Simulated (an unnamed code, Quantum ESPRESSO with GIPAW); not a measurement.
# C_Q, η_Q and the second-order shift of 67Zn in ZnF2

A plane-wave PAW calculation (PBEsol, the unnamed code) gives this electric field gradient, in 10²¹ V/m² and Cartesian axes, at one Zn site of ZnF2 (atom 1; ZnF6; site symmetry 2):

```
     -0.0015        0.0000       -0.6393
      0.0000        0.5507        0.0000
     -0.6393        0.0000       -0.5492
```

67Zn has spin 5/2, Q = 0.122 barn and |γ|/2π = 2.6694 MHz/T. The cell is the Pbcn form of a database entry, atoms relaxed, static and at 0 K. The PAW files were made for PBE.

**Task.** Find C_Q, η_Q and ν_Q, and the shift and width of the central transition under fast MAS at 14.1 T and 16.4 T.

1. The tensor is symmetric and traceless. Its eigenvalues, ordered by size, are V_xx = 0.4201, V_yy = 0.5507 and V_zz = -0.9708.

2. η_Q = (V_xx − V_yy)/V_zz = 0.134.

3. C_Q = eQV_zz/h. One unit of 10²¹ V/m² with one barn gives 24.18 MHz, so C_Q = 24.18 × 0.122 × −0.9708 = -2.864 MHz. A spectrum shows its size, not its sign.

4. ν_Q = 3C_Q/[2I(2I−1)] = 0.430 MHz in size, and P_Q = |C_Q|√(1 + η²/3) = 2.873 MHz.

5. The resonances lie at ν0 = 37.64 and 43.78 MHz, so ν_Q/ν0 is 0.011 at most and second order holds. The centre of gravity moves by δ_Q = −(3/40)(P_Q/ν0)² F × 10⁶ ppm, with F = [I(I+1) − 3/4]/[I²(2I−1)²] = 0.08: -34.9 ppm at 14.1 T and -25.8 ppm at 16.4 T.

6. Summing the second-order term over orientations gives a full width of 77.8 ppm (2.9 kHz) and 57.5 ppm (2.5 kHz). In ppm both fall as 1/B²: (14.1/16.4)² = 0.739. The spinning rate must pass the static width for this shape to show cleanly.

The run (unnamed code, SCF and fields at the nuclei, PBEsol, ZnF2, 12 atoms, k-mesh 5×4×5, cutoff 420 eV) took 3.2 s on 4 threads of Arm Neoverse V2, shared host.

[Banner, clock, file and message-heading lines were taken out of the pw.x and gipaw.x logs.]

[Logs are printed without paths, hosts, clocks, repeated set-up lines and the standing remarks that a program may print on its own settings, such as how far it seeks lower states.]

[Hosts, paths, dates, database ids (printed as entryN), source tags and the programs' standing remarks are cut or masked in the printed files.]

[This study's Quantum ESPRESSO runs used a patched development version (8.0dev).]
